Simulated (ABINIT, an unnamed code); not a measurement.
## Converging GW for Cs2LiGaF6 (P-3m1) in ABINIT

What does each rung of G0W0 on Cs2LiGaF6 (P-3m1) cost, and what does it buy?

Main program and level: ABINIT 10.8.3; LDA and many-body steps on it, plane waves.

**1. The starting structure**

The structure is trigonal, space group P-3m1 (No. 164). The conventional cell has a = 6.249 Å, b = 6.249 Å, c = 5.086 Å, α = 90.00°, β = 90.00°, γ = 120.00°. Nearest to Cs lie 12 F at 3.14 to 3.33 Å. Nearest to Li lie 6 F at 2.01 Å. Ga has 6 F at 1.93 Å nearest. Nearest to F lie 1 Ga at 1.93 Å and 1 Li at 2.01 Å and 4 Cs at 3.14 to 3.33 Å. Farther neighbours and most contacts between anions are not listed.

The cell and positions come from the Crystallography Open Database and are kept as given unless a step says otherwise. Spin-orbit coupling is left out unless a step names it.

**2. Empty states on the mesh, 3×3×2 mesh, 340 bands**

This step: ABINIT 10.8.3; DFT, LDA, plane waves, norm-conserving pseudopotentials.

The sums over transitions need many empty states on a uniform mesh; this step solves for them.

The input, run.abi:

```
acell 3*1.0 Angstrom
rprim 
  6.248999999972 0.000000000007 0.000000000000
  -3.124499999992 5.411792748221 0.000000000000
  0.000000000000 0.000000000000 5.086000000000
ntypat 4
znucl 55 3 31 9
natom 10
typat 1 1 2 3 4 4 4 4 4 4
xred 
  0.333333333333 0.666666666667 0.269900000000
  0.666666666667 0.333333333333 0.730100000000
  0.000000000000 0.000000000000 0.500000000000
  0.000000000000 0.000000000000 0.000000000000
  0.139000000000 0.278000000000 0.761800000000
  0.722000000000 0.861000000000 0.761800000000
  0.139000000000 0.861000000000 0.761800000000
  0.278000000000 0.139000000000 0.238200000000
  0.861000000000 0.722000000000 0.238200000000
  0.861000000000 0.139000000000 0.238200000000
pp_dirpath "pseudos"
pseudos "Cs.upf, Li.upf, Ga.upf, F.upf"
ecut 45
ngkpt 3 3 2
nshiftk 1
shiftk 0 0 0
kptopt 1
chksymbreak 0
iscf -2
irdden 1
istwfk *1
nband 340
nbdbuf 30
tolwfr 1e-09
nstep 60
prtvol 0
indata_prefix "in"
outdata_prefix "out"
tmpdata_prefix "tmp"
```

Started as:

```bash
> OMP_NUM_THREADS=1 mpirun -n 4 abinit run.abi > log
```

Numbers of over 12 decimals in the logs are rounded to 6 here.

Log:

```text
.Version 10.8.3 of ABINIT. v10.8.2 released Aug 2026.

 Symmetries : space group P-3 m 1 (#164); Bravais hP (primitive hexag.)
[... echo of the input left out ...]
== DATASET  1 ==================================================================
-   mpi_nproc: 4, omp_nthreads: 1 (-1 if OMP is not activated)

--- !DatasetInfo
iteration_state: {dtset: 1, }
dimensions: {natom: 10, nkpt: 6, mband: 340, nsppol: 1, nspinor: 1, nspden: 1, mpw: 16782, }
cutoff_energies: {ecut:  45.0, pawecutdg:  -1.0, }
[...]
2.81895    2.81895    2.83304    2.83306    2.84896    2.84896    2.84905    2.85025
   2.87240    2.87242    2.88174    2.88180    2.88995    2.89399    2.89758    2.89765
   2.90004    2.91622    2.94106    2.94462
 prteigrs : prtvol=0 or 1, do not print more k-points.

== END DATASET(S) ==============================================================
================================================================================

 -outvars: echo values of variables after computation  --------
            nband         340
             nkpt           6
          spgroup         164
 [... the other variables as echoed above ...]

 Calculation completed.
```

The job ended after 13 min (4 MPI ranks of Intel Xeon Platinum 8488C (Sapphire Rapids), shared host; peak memory 1.1 GiB; 53 min of CPU time).

This step gave:

* gap: 5.993 eV
* k of the valence top: 0, 0, 0
* k of the conduction bottom: 0, 0, 0
* least direct gap: 5.993 eV
* k points computed: 6
* lowest point of the top converged band, above the valence top: 72.4171 eV

On this mesh the gap is 5.993 eV.

The density comes from a self-consistent run that is not shown.

**3. Screening, 3×3×2 mesh, 75 bands, screening to 76.2 eV**

The RPA dielectric matrix is built and inverted for each q.

This step: RPA screening on LDA, plane waves, norm-conserving pseudopotentials.

Changes to run.abi since step 2:

```diff
@@ -28,10 +28,11 @@
 chksymbreak 0
-iscf -2
-irdden 1
 istwfk *1
-nband 340
-nbdbuf 30
-tolwfr 1e-09
-nstep 60
-prtvol 0
+occopt 1
+irdwfk 1
+optdriver 3
+nband 75
+ecuteps 2.8
+inclvkb 2
+awtr 1
+symchi 1
 indata_prefix "in"
```

Log:

```text
.Version 10.8.3 of ABINIT. v10.8.2 released Aug 2026.

 Symmetries : space group P-3 m 1 (#164); Bravais hP (primitive hexag.)
[... echo of the input left out ...]
== DATASET  1 ==================================================================
-   mpi_nproc: 4, omp_nthreads: 1 (-1 if OMP is not activated)

--- !DatasetInfo
iteration_state: {dtset: 1, }
dimensions: {natom: 10, nkpt: 6, mband: 75, nsppol: 1, nspinor: 1, nspden: 1, mpw: 16782, }
cutoff_energies: {ecut:  45.0, pawecutdg:  -1.0, }
electrons: {nelect:   8.40000000E+01, charge:   0.00000000E+00, occopt:   1.00000000E+00, tsmear:   1.00000000E-02, }

 SCREENING: Calculation of the susceptibility and dielectric matrices

 Based on a program developped by R.W. Godby, V. Olevano, G. Onida, and L. Reining.
 Incorporated in ABINIT by V. Olevano, G.-M. Rignanese, and M. Torrent.
.Using double precision arithmetic ; gwpc =  8

[... cell and pseudopotentials left out ...]
--------------------------------------------------------------------------------

 ==== K-mesh for the wavefunctions ====
 Number of points in the irreducible wedge :     6
[... list of points left out ...]
 Together with 12 symmetry operations and time-reversal symmetry
 yields    18 points in the full Brillouin Zone.

 ==== Q-mesh for the screening function ====
 Number of points in the irreducible wedge :     6
[... list of points left out ...]
 Together with 12 symmetry operations and time-reversal symmetry
 yields    18 points in the full Brillouin Zone.

 setmesh: FFT mesh size selected  =    40x   40x   40
          total number of points  =        64000

 vcoul_init : cutoff-mode = AUXILIARY_FUNCTION
 q-points for optical limit:   1
     1)      0.000010    0.000020    0.000030

- screening: taking advantage of time-reversal symmetry
- Maximum band index for partially occupied states nbvw = 42
- Remaining bands to be divided among processors   nbcw = 33
- Number of bands treated by each node ~8

 Number of electrons calculated from density =   84.0000; Expected =   84.0000
 average of density, n =  0.072369
 r_s =    1.4886
 omega_plasma =   25.9497 [eV]

 calculating chi0 at frequencies [eV] :
  1    0.000000E+00    0.000000E+00
  2    0.000000E+00    2.594973E+01

--------------------------------------------------------------------------------
  q-point number  1        q = ( 0.000000, 0.000000, 0.000000) [r.l.u.]
--------------------------------------------------------------------------------
[... chi0 elements left out ...]
 For q-point:  0.000010 0.000020 0.000030
  dielectric constant =   2.0681
  dielectric constant without local fields =   2.2912

  Average fulfillment of the sum rule on Im[epsilon] for q-point    1 :     16.43  [%]
[... wings left out ...]
  q-point number  2        q = ( 0.333333, 0.000000, 0.000000) [r.l.u.]
--------------------------------------------------------------------------------
[... chi0 elements left out ...]
  Average fulfillment of the sum rule on Im[epsilon] for q-point    2 :     23.45  [%]

 [... 4 further q-points ...]
```

It took 81 s on 4 MPI ranks; peak memory 3.3 GiB.

Numbers from this step:

```
ε∞ with local fields, on this mesh, along the program's q direction : 2.068
the same without local fields                                       : 2.291
plasma frequency                                                    : 25.95 eV
plane waves in the screening matrix                                 : 277
```

Local fields lower ε∞ by 10 %. On a Γ-centred mesh this coarse the value itself is usually too large, while a short band sum pulls it down.

**4. 75 bands, 76.2 eV**

The self-energy is evaluated for the states that the input lists, and the levels follow from it, in one-shot runs by the linearised quasiparticle equation.

This step: G0W0 on LDA, plane waves, norm-conserving pseudopotentials.

Changes to run.abi since step 3:

```diff
@@ -31,8 +31,15 @@
 irdwfk 1
-optdriver 3
+optdriver 4
 nband 75
+gwcalctyp 0
+ecutsigx 45
+symsigma 1
+nkptgw 1
+kptgw 
+  0.0000000000 0.0000000000 0.0000000000
+bdgw 
+  40 44
 ecuteps 2.8
-inclvkb 2
-awtr 1
-symchi 1
+irdscr 1
+ppmodel 1
 indata_prefix "in"
```

Log:

```text
.Version 10.8.3 of ABINIT. v10.8.2 released Aug 2026.

 Symmetries : space group P-3 m 1 (#164); Bravais hP (primitive hexag.)
[... echo of the input left out ...]
== DATASET  1 ==================================================================
-   mpi_nproc: 4, omp_nthreads: 1 (-1 if OMP is not activated)

--- !DatasetInfo
iteration_state: {dtset: 1, }
dimensions: {natom: 10, nkpt: 6, mband: 75, nsppol: 1, nspinor: 1, nspden: 1, mpw: 16782, }
cutoff_energies: {ecut:  45.0, pawecutdg:  -1.0, }
electrons: {nelect:   8.40000000E+01, charge:   0.00000000E+00, occopt:   1.00000000E+00, tsmear:   1.00000000E-02, }

 SIGMA: Calculation of the GW corrections

 Based on a program developped by R.W. Godby, V. Olevano, G. Onida, and L. Reining.
 Incorporated in ABINIT by V. Olevano, G.-M. Rignanese, and M. Torrent.
.Using double precision arithmetic ; gwpc =  8

[... cell and pseudopotentials left out ...]
--------------------------------------------------------------------------------

 ==== K-mesh for the wavefunctions ====
 Number of points in the irreducible wedge :     6
[... list of points left out ...]
 Together with 12 symmetry operations and time-reversal symmetry
 yields    18 points in the full Brillouin Zone.

 ==== Q-mesh for screening function ====
 Number of points in the irreducible wedge :     6
[... list of points left out ...]
 Together with 12 symmetry operations and time-reversal symmetry
 yields    18 points in the full Brillouin Zone.

 vcoul_init : cutoff-mode = AUXILIARY_FUNCTION
 q-points for optical limit:   1
     1)      0.000010    0.000020    0.000030
 setmesh: FFT mesh size selected  =    64x   64x   60
          total number of points  =       245760

 Number of electrons calculated from density =   84.0000; Expected =   84.0000
 average of density, n =  0.072369
 r_s =    1.4886
 omega_plasma =   25.9497 [eV]

 === KS Band Gaps ===
  >>>> For spin  1
   Minimum direct gap =   5.9934 [eV], located at k-point      :   0.0000  0.0000  0.0000
   Fundamental gap    =   5.9934 [eV], Top of valence bands at :   0.0000  0.0000  0.0000
                                       Bottom of conduction at :   0.0000  0.0000  0.0000
 SIGMA fundamental parameters:
 PLASMON POLE MODEL  1
 number of plane-waves for SigmaX                16679
 number of plane-waves for SigmaC and W            277
 number of plane-waves for wavefunctions         16679
 number of bands                                    75
 number of independent spin polarizations            1
 number of spinorial components                      1
 number of k-points in IBZ                           6
 number of q-points in IBZ                           6
 number of symmetry operations                      12
 number of k-points in BZ                           18
 number of q-points in BZ                           18
 number of frequencies for dSigma/dE                 9
 frequency step for dSigma/dE [eV]                0.25
 number of omega for Sigma on real axis              0
 max omega for Sigma on real axis  [eV]           0.00
 zcut for avoiding poles [eV]                     0.10

 EPSILON^-1 parameters (SCR file):
 dimension of the eps^-1 matrix on file            277
 dimension of the eps^-1 matrix used               277
 number of plane-waves for wavefunctions         16679
 number of bands                                    75
 number of q-points in IBZ                           6
 number of frequencies                               2
 number of real frequencies                          1
 number of imag frequencies                          1

 matrix elements of self-energy operator (all in [eV])

 Perturbative Calculation

--- !SelfEnergy_ee
iteration_state: {dtset: 1, }
kpoint     : [   0.000,    0.000,    0.000, ]
spin       : 1
KS_gap     :    5.993
QP_gap     :   10.888
Delta_QP_KS:    4.894
data: !SigmaeeData |
     Band     E0 <VxcDFT>   SigX SigC(E0)      Z dSigC/dE  Sig(E)    E-E0       E
       40  -0.751 -22.267 -30.024   5.090   0.791  -0.265 -24.376  -2.109  -2.859
       41  -0.751 -22.267 -30.024   5.090   0.791  -0.265 -24.376  -2.109  -2.859
       42  -0.612 -22.365 -30.250   5.206   0.788  -0.269 -24.476  -2.110  -2.723
       43   5.381 -12.794  -7.850  -1.793   0.884  -0.132 -10.010   2.784   8.165
       44   7.752  -8.880  -4.161  -1.952   0.894  -0.118  -6.406   2.473  10.225

== END DATASET(S) ==============================================================
================================================================================

 -outvars: echo values of variables after computation  --------
           etotal      0.0000000000E+00
            nband          75
             nkpt           6
          spgroup         164
 [... the other variables as echoed above ...]

 Calculation completed.
```

Wall time 8.3 s (4 MPI ranks); peak memory 1.9 GiB; 33 s of CPU time.

Numbers from this step:

```yaml
g0w0_gap_on_the_points_computed: 10.89 eV
starting_gap_on_the_mesh: 5.993 eV
k_of_the_valence_top: 0, 0, 0
k_of_the_conduction_bottom: 0, 0, 0
z_at_the_valence_top: 0.788
z_at_the_conduction_bottom: 0.884
least_direct_g0w0_gap_on_the_computed_points: 10.89 eV
```

The gap on the mesh goes from 5.99 eV to 10.89 eV, a correction of +4.89 eV.

**5. Screening, 3×3×2 mesh, 151 bands, screening to 141.5 eV**

This step: RPA screening on LDA, plane waves, norm-conserving pseudopotentials.

Changes to run.abi since step 4:

```diff
@@ -31,15 +31,8 @@
 irdwfk 1
-optdriver 4
-nband 75
-gwcalctyp 0
-ecutsigx 45
-symsigma 1
-nkptgw 1
-kptgw 
-  0.0000000000 0.0000000000 0.0000000000
-bdgw 
-  40 44
-ecuteps 2.8
-irdscr 1
-ppmodel 1
+optdriver 3
+nband 151
+ecuteps 5.2
+inclvkb 2
+awtr 1
+symchi 1
 indata_prefix "in"
```

Log:

```text
.Version 10.8.3 of ABINIT. v10.8.2 released Aug 2026.

 Symmetries : space group P-3 m 1 (#164); Bravais hP (primitive hexag.)
[... echo of the input left out ...]
== DATASET  1 ==================================================================
-   mpi_nproc: 4, omp_nthreads: 1 (-1 if OMP is not activated)

--- !DatasetInfo
iteration_state: {dtset: 1, }
dimensions: {natom: 10, nkpt: 6, mband: 151, nsppol: 1, nspinor: 1, nspden: 1, mpw: 16782, }
cutoff_energies: {ecut:  45.0, pawecutdg:  -1.0, }
electrons: {nelect:   8.40000000E+01, charge:   0.00000000E+00, occopt:   1.00000000E+00, tsmear:   1.00000000E-02, }

 SCREENING: Calculation of the susceptibility and dielectric matrices

 Based on a program developped by R.W. Godby, V. Olevano, G. Onida, and L. Reining.
 Incorporated in ABINIT by V. Olevano, G.-M. Rignanese, and M. Torrent.
.Using double precision arithmetic ; gwpc =  8

[... cell and pseudopotentials left out ...]
--------------------------------------------------------------------------------

 ==== K-mesh for the wavefunctions ====
 Number of points in the irreducible wedge :     6
[... list of points left out ...]
 Together with 12 symmetry operations and time-reversal symmetry
 yields    18 points in the full Brillouin Zone.

 ==== Q-mesh for the screening function ====
 Number of points in the irreducible wedge :     6
[... list of points left out ...]
 Together with 12 symmetry operations and time-reversal symmetry
 yields    18 points in the full Brillouin Zone.

 setmesh: FFT mesh size selected  =    45x   45x   40
          total number of points  =        81000

 vcoul_init : cutoff-mode = AUXILIARY_FUNCTION
 q-points for optical limit:   1
     1)      0.000010    0.000020    0.000030

- screening: taking advantage of time-reversal symmetry
- Maximum band index for partially occupied states nbvw = 42
- Remaining bands to be divided among processors   nbcw = 109
- Number of bands treated by each node ~27

 Number of electrons calculated from density =   84.0000; Expected =   84.0000
 average of density, n =  0.072369
 r_s =    1.4886
 omega_plasma =   25.9497 [eV]

 calculating chi0 at frequencies [eV] :
  1    0.000000E+00    0.000000E+00
  2    0.000000E+00    2.594973E+01

--------------------------------------------------------------------------------
  q-point number  1        q = ( 0.000000, 0.000000, 0.000000) [r.l.u.]
--------------------------------------------------------------------------------
[... chi0 elements left out ...]
 For q-point:  0.000010 0.000020 0.000030
  dielectric constant =   2.1900
  dielectric constant without local fields =   2.4625

  Average fulfillment of the sum rule on Im[epsilon] for q-point    1 :     35.05  [%]
[... wings left out ...]
  q-point number  2        q = ( 0.333333, 0.000000, 0.000000) [r.l.u.]
--------------------------------------------------------------------------------
[... chi0 elements left out ...]
  Average fulfillment of the sum rule on Im[epsilon] for q-point    2 :     41.78  [%]

 [... 4 further q-points ...]
```

Run time: 4.6 min. Hardware: 4 MPI ranks; peak memory 4.2 GiB; 18 min of CPU time.

This step gave:

| Quantity | Value |
| --- | --- |
| ε∞ with local fields, on this mesh, along the program's q direction | 2.19 |
| the same without local fields | 2.462 |
| plasma frequency | 25.95 eV |
| plane waves in the screening matrix | 645 |

[end of part 1 of 2]

[Paths, hosts, dates, memory and timing lines, banners, echoed tables and standing remarks are left out of the program output.]

[Logs are printed without paths, hosts, clocks, repeated set-up lines and the standing remarks that a program may print on its own settings, such as how far it seeks lower states.]

[Runs of the session that timed out or met a known fault of the program may be left out.]

[Hosts, paths, dates, database ids (printed as entryN), source tags and the programs' standing remarks are cut or masked in the printed files.]

[G0W0 gaps are taken among the corrected bands and points alone; a level outside them can change the order at an edge.]

[Where the unnamed code stands beside ABINIT at settings called matched, ABINIT's density can come from a denser mesh and the files from another edition; pairs whose starting gaps differed by over 0.03 eV were left out, so agreement reads better than it is.]
